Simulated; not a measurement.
# Monolayer H-MoTe2 in a field along the normal: induced dipole (PBEsol)

A gate puts a field across monolayer H-MoTe2. How large is the induced dipole, and what happens to the gap?

All values are computed: unnamed code, PBEsol, plane waves, no spin–orbit coupling; sawtooth field with a dipole correction, atoms held at their zero-field places, cell area 10.72 Å². The field is the one in the vacuum. Energy changes count from the zero-field run.

```
field (V/Å)  dipole (e·Å)  energy change (meV)  gap on the path (eV)
       0.05         0.019                 -0.5                  1.13
        0.1         0.037                 -1.9                  1.13
        0.2             ?                    ?                     ?
        0.3         0.111                -16.7                  1.13
        0.4         0.148                -29.7                  1.13
```

**Fit.** A least-squares line through the shown values, as rounded, is dipole = 0.000 + 0.369 × field (V/Å); it misses them by 0.001 e·Å at most. The fit misses the rows by 0.000 e·Å on average, and their plain mean by 0.051 e·Å, so the fit does better. The slope is the electronic polarisability of the cell, α = 0.369 e·Å²/V. It also sets the energy, −αF²/2 for a sheet without a dipole of its own: -29.5 meV at 0.4 V/Å. From the weakest to the strongest field the gap on the path changes by +0.00 eV.

**The withheld row.** The prediction is 0.000 + 0.369 × (0.2) = 0.074 e·Å. The run gave dipole 0.074 e·Å, energy change -7.4 meV, gap on the path 1.13 eV. The miss in dipole is +0.000 e·Å, within the scatter of the fitted rows. The mean of the shown rows would have missed by -0.005 e·Å.

Ions don't move, so the lattice part of the screening is missing; semilocal functionals overestimate polarisabilities somewhat.

Measured cost of this study's runs, whether or not they are used above (Te2Mo, 3 atoms, cutoff 420 eV), all on 4 threads of Intel Xeon at 2.50GHz (Skylake/Cascade Lake), shared host:

| run | level | k-mesh | runs | wall time |
| --- | --- | --- | --- | --- |
| relaxation of atoms | PBEsol+D3(BJ) | 6×6×1 | 1 | 12 s |
| SCF, states at listed k-points and DOS | PBEsol | 12×12×1 | 1 | 21 s |
| SCF and bands | PBEsol | 12×12×1 | 5 | 19 to 22 s each |

[Logs are printed without paths, hosts, clocks, repeated set-up lines and the standing remarks that a program may print on its own settings, such as how far it seeks lower states.]
